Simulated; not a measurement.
# TiBr (model structure) sheet: optical absorption

A sheet has no bulk dielectric constant, so the results for TiBr (model structure) are given per area. The cell was made here by substitution or stacking, whether or not such a phase is known.

Program: an electronic-structure code. Level of theory: DFT, PBE, plane-wave PAW, default files, scalar-relativistic, independent-particle optical response without local fields. Results are calculated unless marked as measured.

## 1. The starting structure

The cell holds 4 atoms: 2 Br and 2 Ti. Its edges and angles: a = 5.850 Å, b = 3.370 Å, c = 35.444 Å, α = 90.0°, β = 90.0°, γ = 150.0°. All Zr replaced by Ti in a single layer of ZrBr. Vacuum lies along c. The height across the vacuum is the one that the program set for its solve, not the one typed.

## 2. Relaxation

The structure was built or cut out here, so it is relaxed before any spectrum is computed.

This step: DFT, PBE, plane-wave PAW, default files, scalar-relativistic, relaxation.

Input file input.yaml:

```yaml
crystal:
  lattice:
    - [5.84969045, 0.0, 0.0]
    - [-2.91817661, 1.68479245, 0.0]
    - [0.0, 0.0, 22.10122998]
  atoms:
    - { symbol: Br, position: [0.33409926, 0.00229779, 0.63171261] }
    - { symbol: Br, position: [0.33148864, 0.99446593, 0.36828739] }
    - { symbol: Ti, position: [0.0, 0.0, 0.55036301] }
    - { symbol: Ti, position: [0.66558791, 0.99676372, 0.44963699] }
  periodic: [true, true, false]
kpoints:
  mp_grid: { grid: [15, 15, 1] }
scf:
  occupations: { method: fermi_dirac, width: 0.05 }
hamiltonian:
  xc: pbe
  pseudopotentials: { kind: paw }
output:
  forces: true
  stress: true
relax:
  f_tol: 0.02
  max_steps: 50
  cell: {}
```

Command:

```sh
dft run input.yaml --threads 4 --pin off --max-ram 8192MiB --backend cpu --events-out ev --progress --plain --runs-dir out
```

Numbers of over 12 decimals in the logs are rounded to 6 here.

What it wrote:

```text
Warning: crystal.periodic: the lattice vector that does not repeat stood 0.000° off the slab's normal, 22.101 Å along it as the deck builds it. The run solves the slab on a vector along the normal, 35.444 Å long, with every atom where it was (on the deck's vector they left 16.28 Å outside them, and the widest stretch free of ions among them is 2.23 Å). A fractional position that the run reports is one of the run's ce [...]
crystal.periodic: the lattice vector that does not repeat stood 0.000° off the slab's normal, 22.101 Å along it as the deck builds it. The run solves the slab on a vector along the normal, 35.444 Å long, with every atom where it was (on the deck's vector they left 16.28 Å outside them, and the widest stretch free of ions among them is 2.23 Å). A fractional position that the run reports is one of the run's cell, which [...]
Engine: dft, x86_64-unknown-linux-gnu
Pseudopotentials: kind: paw
Pseudopotential: Br, paw, valence charge 7, recommended cutoff 420 eV (normal), Br.paw
Pseudopotential: Ti, paw, valence charge 12, recommended cutoff 420 eV (normal), Ti.paw
Functional definition: PBE
  parameter kappa = 0.804
  parameter beta = 0.066725
  exchange = pbe_x(kappa = kappa, mu = beta*pi^2/3)
  correlation = pbe_c(beta = beta)
Crystal: 4 atoms, lattice volume = 349.319 Å³
Basis set: ecut = 420 eV, 6867 PW (Γ), exchange–correlation on 80×48×480 points (8 copies of the dense FFT grid, shifted against one another)
Bands: 23, of which v1, the nominal top of the filled ones, is band 19 counted from 1 (18 counted from 0)
Symmetry: 4 space group operations
Space group: C2/m (ITA 12), of the structure as read, at distance tolerance 7.0e-5 Å
k-points: 64 of 225
Non-local potential: Br, projectors of the file, l = 0: 2, l = 1: 2, l = 2: 2
Non-local potential: Ti, projectors of the file, l = 0: 3, l = 1: 2, l = 2: 3, l = 3: 1
PAW form: soft (Blöchl's): semilocal exchange-correlation on the pseudo side does not see the compensation charge
PAW one-centre angular grid: Br, 110 points (default); XC on 64 Gauss nodes
PAW one-centre angular grid: Ti, 590 points (default); XC on 64 Gauss nodes
Initial density: superposition of atomic densities (neutral atoms: chi_scale 0, normalization atom), corrected by the library's trained network
Initial wavefunctions: pseudopotential atomic-orbital guess
Functional: x = pbe(κ = 0.804, μ = 0.219515), c = pbe(β = 0.066725)
SCF iter   1: F=—  HF=-10568.963867 eV  |F-HF|=—  |Δ(HF+E_count)|=         —  Δρ=2.37e-3  dr2=1.22e-2  ethr=1.77e-3  ⟨swp⟩=10.4  Hψ=9141  notcnv=0
preconditioner: auto → LDOS  [metal: Δε(μ)=0.126 eV  Ē_g=6.834 eV  σ=0.050 eV  W_gap=0.43  n_scr=20 (ndim 8)  ℏωp=9.3 eV  f_vac=0.728  D(μ)=1.14/eV (n_scr^D=8)  β→1.0]
SCF iter   2: F=—  HF=-10568.968860 eV  |F-HF|=—  |Δ(HF+E_count)|=   4.99e-3  Δρ=1.42e-3  dr2=1.61e-2  ethr=3.22e-5  ⟨swp⟩=3.3  Hψ=4349  notcnv=0
SCF iter   3: F=—  HF=-10568.968041 eV  |F-HF|=—  |Δ(HF+E_count)|=   8.19e-4  Δρ=9.22e-4  dr2=1.82e-2  ethr=3.22e-5  ⟨swp⟩=3.4  Hψ=3288  notcnv=0
SCF iter   4: F=—  HF=-10568.965607 eV  |F-HF|=—  |Δ(HF+E_count)|=   2.43e-3  Δρ=3.87e-4  dr2=2.12e-3  ethr=3.22e-5  ⟨swp⟩=2.0  Hψ=1878  notcnv=0
SCF iter   5: F=—  HF=-10568.965312 eV  |F-HF|=—  |Δ(HF+E_count)|=   2.95e-4  Δρ=8.47e-5  dr2=1.12e-4  ethr=5.59e-6  ⟨swp⟩=2.6  Hψ=2343  notcnv=0
SCF iter   6: F=—  HF=-10568.965302 eV  |F-HF|=—  |Δ(HF+E_count)|=   9.59e-6  Δρ=1.33e-5  dr2=9.14e-7  ethr=2.94e-7  ⟨swp⟩=3.2  Hψ=3013  notcnv=0
SCF iter   7: F=—  HF=-10568.965269 eV  |F-HF|=—  |Δ(HF+E_count)|=   3.33e-5  Δρ=3.42e-6  dr2=4.90e-8  ethr=2.63e-10  ⟨swp⟩=5.8  Hψ=9336  notcnv=0
SCF iter   8: F=-10568.965269 eV  HF=-10568.965269 eV  |F-HF|=1.84e-9  |Δ(HF+E_count)|=   2.72e-8  Δρ=8.03e-7  dr2=5.34e-9  ethr=1.29e-10  ⟨swp⟩=3.4  Hψ=6197  notcnv=0
SCF 1 converged in 8 iterations: F = -10568.965269 eV  dr2 = 5.34e-9
  greatest PAW one-centre occupation: 0.999 electrons in one spin orbital (limit 2), on the Ti atom at site 3 (counted from 0), in its partial waves of l = 0
relax step   1: F+E_penalty+E_count = -10568.96526894 eV  Δ(F+E_penalty+E_count) = +0.000e0 eV  max|allowed force component| = 5.226e-1 eV/Å  Δτ_max = 0.0000 Å  P = -1.889 N/m  Ω = 349.319 Å³  fix = [c, alpha, beta]  reactions: c -0.000 N/m; alpha -0.000, beta +0.000 N/m/rad  (8 SCF iters, dr2 threshold 1.00e-7 eV, accepted)
Crystal: 4 atoms, lattice volume = 345.235 Å³
Basis set: ecut = 420 eV, 6799 PW (Γ), exchange–correlation on 80×48×480 points (8 copies of the dense FFT grid, shifted against one another)
Initial density: handed on by an earlier stage of this run
Initial wavefunctions: those handed on with the density
iter 1 solved again at ethr=8.90e-4 eV; its pass at ethr=3.10e-3 eV (dr2=3.38e-1 eV) is discarded
SCF iter   1: F=—  HF=-10568.849519 eV  |F-HF|=—  |Δ(HF+E_count)|=         —  Δρ=6.99e-3  dr2=3.46e-1  ethr=8.90e-4  ⟨swp⟩=1.7  Hψ=13858  notcnv=0
preconditioner: auto → LDOS  [metal: Δε(μ)=0.137 eV  Ē_g=6.664 eV  σ=0.050 eV  W_gap=0.48  n_scr=20 (ndim 8)  ℏωp=9.4 eV  f_vac=0.741  D(μ)=1.12/eV (n_scr^D=8)  β→1.0]
SCF iter   2: F=—  HF=-10569.024409 eV  |F-HF|=—  |Δ(HF+E_count)|=   1.75e-1  Δρ=8.51e-3  dr2=1.38e0  ethr=8.90e-4  ⟨swp⟩=4.9  Hψ=3326  notcnv=0  recentre
SCF iter   3: F=—  HF=-10568.814670 eV  |F-HF|=—  |Δ(HF+E_count)|=   2.10e-1  Δρ=2.70e-3  dr2=6.54e-2  ethr=8.90e-4  ⟨swp⟩=4.1  Hψ=3443  notcnv=0
SCF iter   4: F=—  HF=-10568.808014 eV  |F-HF|=—  |Δ(HF+E_count)|=   6.66e-3  Δρ=4.95e-4  dr2=3.91e-4  ethr=1.72e-4  ⟨swp⟩=2.4  Hψ=2812  notcnv=0
SCF iter   5: F=—  HF=-10568.808426 eV  |F-HF|=—  |Δ(HF+E_count)|=   4.12e-4  Δρ=1.51e-4  dr2=4.22e-5  ethr=1.03e-6  ⟨swp⟩=3.2  Hψ=3129  notcnv=0
SCF iter   6: F=—  HF=-10568.808446 eV  |F-HF|=—  |Δ(HF+E_count)|=   1.99e-5  Δρ=7.32e-5  dr2=2.11e-5  ethr=1.11e-7  ⟨swp⟩=3.0  Hψ=3239  notcnv=0
SCF iter   7: F=—  HF=-10568.808438 eV  |F-HF|=—  |Δ(HF+E_count)|=   7.14e-6  Δρ=2.09e-5  dr2=1.50e-6  ethr=5.55e-8  ⟨swp⟩=2.8  Hψ=2948  notcnv=0
SCF iter   8: F=-10568.808438 eV  HF=-10568.808438 eV  |F-HF|=8.71e-8  |Δ(HF+E_count)|=   4.03e-7  Δρ=2.53e-6  dr2=2.63e-8  ethr=1.05e-9  ⟨swp⟩=7.5  Hψ=7370  notcnv=0
SCF 2 converged in 8 iterations: F = -10568.808438 eV  dr2 = 2.63e-8
relax step   2: F+E_penalty+E_count = -10568.80843811 eV  Δ(F+E_penalty+E_count) = +1.568e-1 eV  max|allowed force component| = 2.459e0 eV/Å  Δτ_max = 0.1954 Å  P = +0.245 N/m  Ω = 345.235 Å³  energy of the carried Pulay correction = +9.139e-5 eV  fix = [c, alpha, beta]  (8 SCF iters, dr2 threshold 4.00e-7 eV, rejected (line search))
Crystal: 4 atoms, lattice volume = 345.559 Å³
Basis set: ecut = 420 eV, 6815 PW (Γ), exchange–correlation on 80×48×480 points (8 copies of the dense FFT grid, shifted against one another)
iter 1 solved again at ethr=1.79e-4 eV; its pass at ethr=3.10e-3 eV (dr2=6.82e-2 eV) is discarded
SCF iter   1: F=—  HF=-10569.057548 eV  |F-HF|=—  |Δ(HF+E_count)|=         —  Δρ=4.33e-3  dr2=6.39e-2  ethr=1.79e-4  ⟨swp⟩=2.2  Hψ=13210  notcnv=0  defer=2
preconditioner: auto → LDOS  [metal: Δε(μ)=0.011 eV  Ē_g=7.127 eV  σ=0.050 eV  W_gap=0.06  n_scr=20 (ndim 8)  ℏωp=9.4 eV  f_vac=0.732  D(μ)=0.99/eV (n_scr^D=8)  β→1.0]
SCF iter   2: F=—  HF=-10569.086373 eV  |F-HF|=—  |Δ(HF+E_count)|=   2.88e-2  Δρ=4.24e-3  dr2=2.35e-1  ethr=1.68e-4  ⟨swp⟩=3.7  Hψ=3133  notcnv=0  defer=1  recentre
SCF iter   3: F=—  HF=-10569.055493 eV  |F-HF|=—  |Δ(HF+E_count)|=   3.09e-2  Δρ=2.07e-3  dr2=3.26e-2  ethr=1.68e-4  ⟨swp⟩=4.5  Hψ=3997  notcnv=0  defer=1
SCF iter   4: F=—  HF=-10569.052194 eV  |F-HF|=—  |Δ(HF+E_count)|=   3.30e-3  Δρ=3.75e-4  dr2=2.32e-4  ethr=8.58e-5  ⟨swp⟩=2.3  Hψ=2253  notcnv=0
SCF iter   5: F=—  HF=-10569.052275 eV  |F-HF|=—  |Δ(HF+E_count)|=   8.05e-5  Δρ=8.77e-5  dr2=9.45e-6  ethr=6.10e-7  ⟨swp⟩=3.7  Hψ=3541  notcnv=0
SCF iter   6: F=—  HF=-10569.052290 eV  |F-HF|=—  |Δ(HF+E_count)|=   1.54e-5  Δρ=2.04e-5  dr2=1.52e-6  ethr=2.49e-8  ⟨swp⟩=3.1  Hψ=3153  notcnv=0
SCF iter   7: F=—  HF=-10569.052292 eV  |F-HF|=—  |Δ(HF+E_count)|=   1.55e-6  Δρ=6.69e-6  dr2=8.67e-8  ethr=3.99e-9  ⟨swp⟩=3.0  Hψ=3083  notcnv=0
SCF iter   8: F=—  HF=-10569.052292 eV  |F-HF|=—  |Δ(HF+E_count)|=   2.22e-7  Δρ=1.87e-6  dr2=1.01e-8  ethr=2.28e-10  ⟨swp⟩=3.1  Hψ=3112  notcnv=0
SCF iter   9: F=—  HF=-10569.052292 eV  |F-HF|=—  |Δ(HF+E_count)|=   1.36e-8  Δρ=4.44e-7  dr2=6.83e-10  ethr=2.65e-11  ⟨swp⟩=3.9  Hψ=3505  notcnv=0
SCF iter  10: F=-10569.052292 eV  HF=-10569.052292 eV  |F-HF|=5.57e-10  |Δ(HF+E_count)|=   3.58e-9  Δρ=7.79e-8  dr2=1.09e-11  ethr=1.00e-12  ⟨swp⟩=8.4  Hψ=11768  notcnv=0
SCF 3 converged in 10 iterations: F = -10569.052292 eV  dr2 = 1.09e-11
relax step   3: F+E_penalty+E_count = -10569.05229177 eV  Δ(F+E_penalty+E_count) = -8.702e-2 eV  max|allowed force component| = 2.959e-1 eV/Å  Δτ_max = 0.0931 Å  P = -0.295 N/m  Ω = 345.559 Å³  energy of the carried Pulay correction = +8.410e-5 eV  fix = [c, alpha, beta]  reactions: c -0.000 N/m; alpha -0.000, beta +0.000 N/m/rad  (10 SCF iters, accepted)
[...]
relax step   4: F+E_penalty+E_count = -10569.05830852 eV  Δ(F+E_penalty+E_count) = -6.017e-3 eV  max|allowed force component| = 3.532e-2 eV/Å  Δτ_max = 0.0228 Å  P = +0.160 N/m  Ω = 343.764 Å³  energy of the carried Pulay correction = +1.246e-4 eV  fix = [c, alpha, beta]  reactions: c +0.000 N/m; alpha +0.000, beta -0.000 N/m/rad  (7 SCF iters, dr2 threshold 4.00e-7 eV, accepted)
[...]
relax step   5: F+E_penalty+E_count = -10569.05857648 eV  Δ(F+E_penalty+E_count) = -2.680e-4 eV  max|allowed force component| = 4.946e-3 eV/Å  Δτ_max = 0.0044 Å  P = +0.002 N/m  Ω = 344.316 Å³  energy of the carried Pulay correction = +1.121e-4 eV  fix = [c, alpha, beta]  reactions: c -0.000 N/m; alpha +0.000, beta -0.000 N/m/rad  (5 SCF iters, dr2 threshold 7.80e-8 eV, accepted)
Initial wavefunctions: pseudopotential atomic-orbital guess (no wavefunctions were taken with the density)
iter 1 solved again at ethr=1.39e-7 eV; its pass at ethr=3.10e-3 eV (dr2=5.29e-5 eV) is discarded
SCF iter   1: F=—  HF=-10569.058436 eV  |F-HF|=—  |Δ(HF+E_count)|=         —  Δρ=6.96e-6  dr2=4.29e-8  ethr=1.39e-7  ⟨swp⟩=7.4  Hψ=16934  notcnv=0
preconditioner: auto → LDOS  [metal: Δε(μ)=0.002 eV  Ē_g=7.005 eV  σ=0.050 eV  W_gap=0.01  n_scr=20 (ndim 8)  ℏωp=9.4 eV  f_vac=0.734  D(μ)=1.01/eV (n_scr^D=8)  β→1.0]
SCF iter   2: F=—  HF=-10569.058454 eV  |F-HF|=—  |Δ(HF+E_count)|=   1.88e-5  Δρ=2.40e-6  dr2=9.73e-8  ethr=1.13e-10  ⟨swp⟩=5.1  Hψ=5346  notcnv=0
SCF iter   3: F=—  HF=-10569.058454 eV  |F-HF|=—  |Δ(HF+E_count)|=  6.38e-10  Δρ=2.18e-6  dr2=1.13e-7  ethr=1.13e-10  ⟨swp⟩=3.2  Hψ=3131  notcnv=0
SCF iter   4: F=—  HF=-10569.058454 eV  |F-HF|=—  |Δ(HF+E_count)|=   1.17e-8  Δρ=6.44e-7  dr2=1.02e-8  ethr=1.13e-10  ⟨swp⟩=2.1  Hψ=2083  notcnv=0
SCF iter   5: F=—  HF=-10569.058454 eV  |F-HF|=—  |Δ(HF+E_count)|=   1.93e-9  Δρ=2.20e-7  dr2=9.42e-10  ethr=2.68e-11  ⟨swp⟩=2.7  Hψ=2268  notcnv=0
SCF iter   6: F=-10569.058454 eV  HF=-10569.058454 eV  |F-HF|=6.18e-11  |Δ(HF+E_count)|=  3.80e-10  Δρ=2.84e-8  dr2=1.00e-11  ethr=1.00e-12  ⟨swp⟩=8.9  Hψ=11347  notcnv=0
SCF 6 converged in 6 iterations: F = -10569.058454 eV  dr2 = 1.00e-11
relax step   6: F+E_penalty+E_count = -10569.05845446 eV  Δ(F+E_penalty+E_count) = +1.220e-4 eV  max|allowed force component| = 4.867e-3 eV/Å  Δτ_max = 0.0000 Å  P = +0.004 N/m  Ω = 344.316 Å³  fix = [c, alpha, beta]  reactions: c -0.000 N/m; alpha +0.000, beta -0.000 N/m/rad  stress off target by 1.59e-2 N/m on what of the cell is left free  SCF on the basis re-selected at this cell (its energy is not comparable with the rows above)  (6 SCF iters)
basis re-selected at this cell: Δ(F+E_penalty+E_count) = +1.220e-4 eV, ΔP = +0.002 N/m vs the last step (what re-selecting the basis moved, of the pressure what is left beyond the Pulay correction that the steps carried, after the strain that the cell walked since its last selection, with what the two solves' SCF thresholds leave and, on support functions, any second-order correction that the steps lacked; it is no m [...]
SCF converged after 6 iterations
Free energy (F): -10569.058454 eV
Harris-Foulkes:  -10569.058454 eV  (|F-HF|=6.18e-11)
Internal energy: -10569.049800 eV  (E = F + TS)
E sigma→0 (E₀):  -10569.054127 eV
Entropy (-TS):   -0.008654 eV (-2.164 meV/atom)
Fermi energy:    -3.807930 eV
--- Per-component energies (eV) ---
  E_band       = -913.100113
  E_kinetic    = 809.685203
  E_local      = -91167.677233  (includes V_loc(G=0)·N_el)
  E_nonlocal   = 157.238395
  E_hartree    = 45051.149335
  E_xc         = -723.722356
  E_vxc        = -450.858570  (∫ρ·V_xc dr)
  E_paw        = -6587.977822  (= ΣΔE_a)
  E_vpaw       = -363.787462  (= ΣTr[D̂ρ^β])
  E_aug_tail   = 0.000240  (compensation charges beyond the density's cutoff)
  E_ewald      = 41892.254437
  E_smearing   = -0.008654  (= −TS)
  E_closure    = 0.000000  (closes the sum)
  Σ components = -10569.058454   (vs F -10569.058454, Δ=0.00e0)
--- Forces (eV/Å), atoms counted from 1 ---
  atom   1  Br    -0.00008969     0.00015607     0.00198948
  atom   2  Br     0.00008969    -0.00015607    -0.00198948
  atom   3  Ti     0.00006435    -0.00011198    -0.00486746
  atom   4  Ti    -0.00006435     0.00011198     0.00486746
  max |Σ_I F_I| component: 0.00e0 eV/Å
--- 2D stress c σ (N/m, compression-positive) ---
       -0.001894      -0.010214      -0.000000
       -0.010214       0.010007       0.000000
       -0.000000       0.000000       0.000000
  P = ½ c Tr σ = 0.0041 N/m
--- Relaxed structure (5 steps of the walk, 4 accepted, 1 SCFs on fresh bases) ---
  F+E_penalty+E_count = -10569.05845446 eV   max|allowed force component| = 4.867e-3 eV/Å   (the final SCF, on the basis selected at the relaxed cell)
  cell:  # Å, volume = 344.3158 Å³
    - [5.801573, -0.010445, 0]
    - [-2.897181, 1.679650, 0]
    - [0, 0, 35.444043]
  atoms:
    - { symbol: Br, position: [0.332847, -0.00145986, 0.390854] }
    - { symbol: Br, position: [0.332741, 0.998224, 0.232699] }
    - { symbol: Ti, position: [-0.000522008, -0.00156602, 0.341251] }
    - { symbol: Ti, position: [0.666110, 0.998330, 0.282302] }
```

Elapsed: 29 s, on 4 threads of Intel Xeon 6975P-C (Granite Rapids), shared host; peak memory 1.2 GiB; 1.8 min of CPU time.

With the open boundary the program solves in a cell lengthened to 35.4 Å along the normal; volumes below are of that cell.

The steps of the relaxation:

| step | energy less that of the first step (eV) | largest force component (eV/Å) | volume (Å³) |
| --- | --- | --- | --- |
| 1 | 0.0000 | 0.5226 | 349.32 |
| 2 | 0.1568 | 2.4593 | 345.23 |
| 3 | -0.0870 | 0.2959 | 345.56 |
| 4 | -0.0930 | 0.0353 | 343.76 |
| 5 | -0.0933 | 0.0049 | 344.32 |
| 6* | -0.0932 | 0.0049 | 344.32 |

Relaxation steps marked * repeat the geometry before them on a plane-wave basis chosen anew for their cell, so energy and pressure can jump there. Relaxation step 2 was tried and not accepted.

The run keeps the 4 symmetry operations that it works with, so distortions that break them were not tested.

| cell as run | before | after | change |
| --- | --- | --- | --- |
| a (Å) | 5.850 | 5.802 | -0.8 % |
| b (Å) | 3.370 | 3.349 | -0.6 % |

The atoms that moved most (Å, along periodic axes as changes of fractional coordinates times the final cell, across vacuum about the mean position):

| atom | dx | dy | dz | length |
| --- | --- | --- | --- | --- |
| Br1 | 0.004 | -0.006 | -0.108 | 0.108 |
| Br2 | -0.004 | 0.006 | 0.108 | 0.108 |
| Ti4 | -0.002 | 0.003 | 0.068 | 0.068 |
| Ti3 | 0.002 | -0.003 | -0.068 | 0.068 |

Final coordinates:

```xyz
4
Lattice="5.8016 -0.0104 0.0000 -2.8972 1.6796 0.0000 0.0000 0.0000 35.4440" Properties=species:S:1:pos:R:3
Br    1.9353   -0.0059   13.8535
Br   -0.9616    1.6732    8.2478
Ti    0.0015   -0.0026   12.0953
Ti    0.9721    1.6699   10.0059
```

The relaxation ends with a largest force component of 0.0049 eV/Å.

(Continued in part 2 of 2.)

[Logs are printed without paths, hosts, clocks, repeated set-up lines and the standing remarks that a program may print on its own settings, such as how far it seeks lower states.]

[Hosts, paths, dates, database ids (printed as entryN), source tags and the programs' standing remarks are cut or masked in the printed files.]
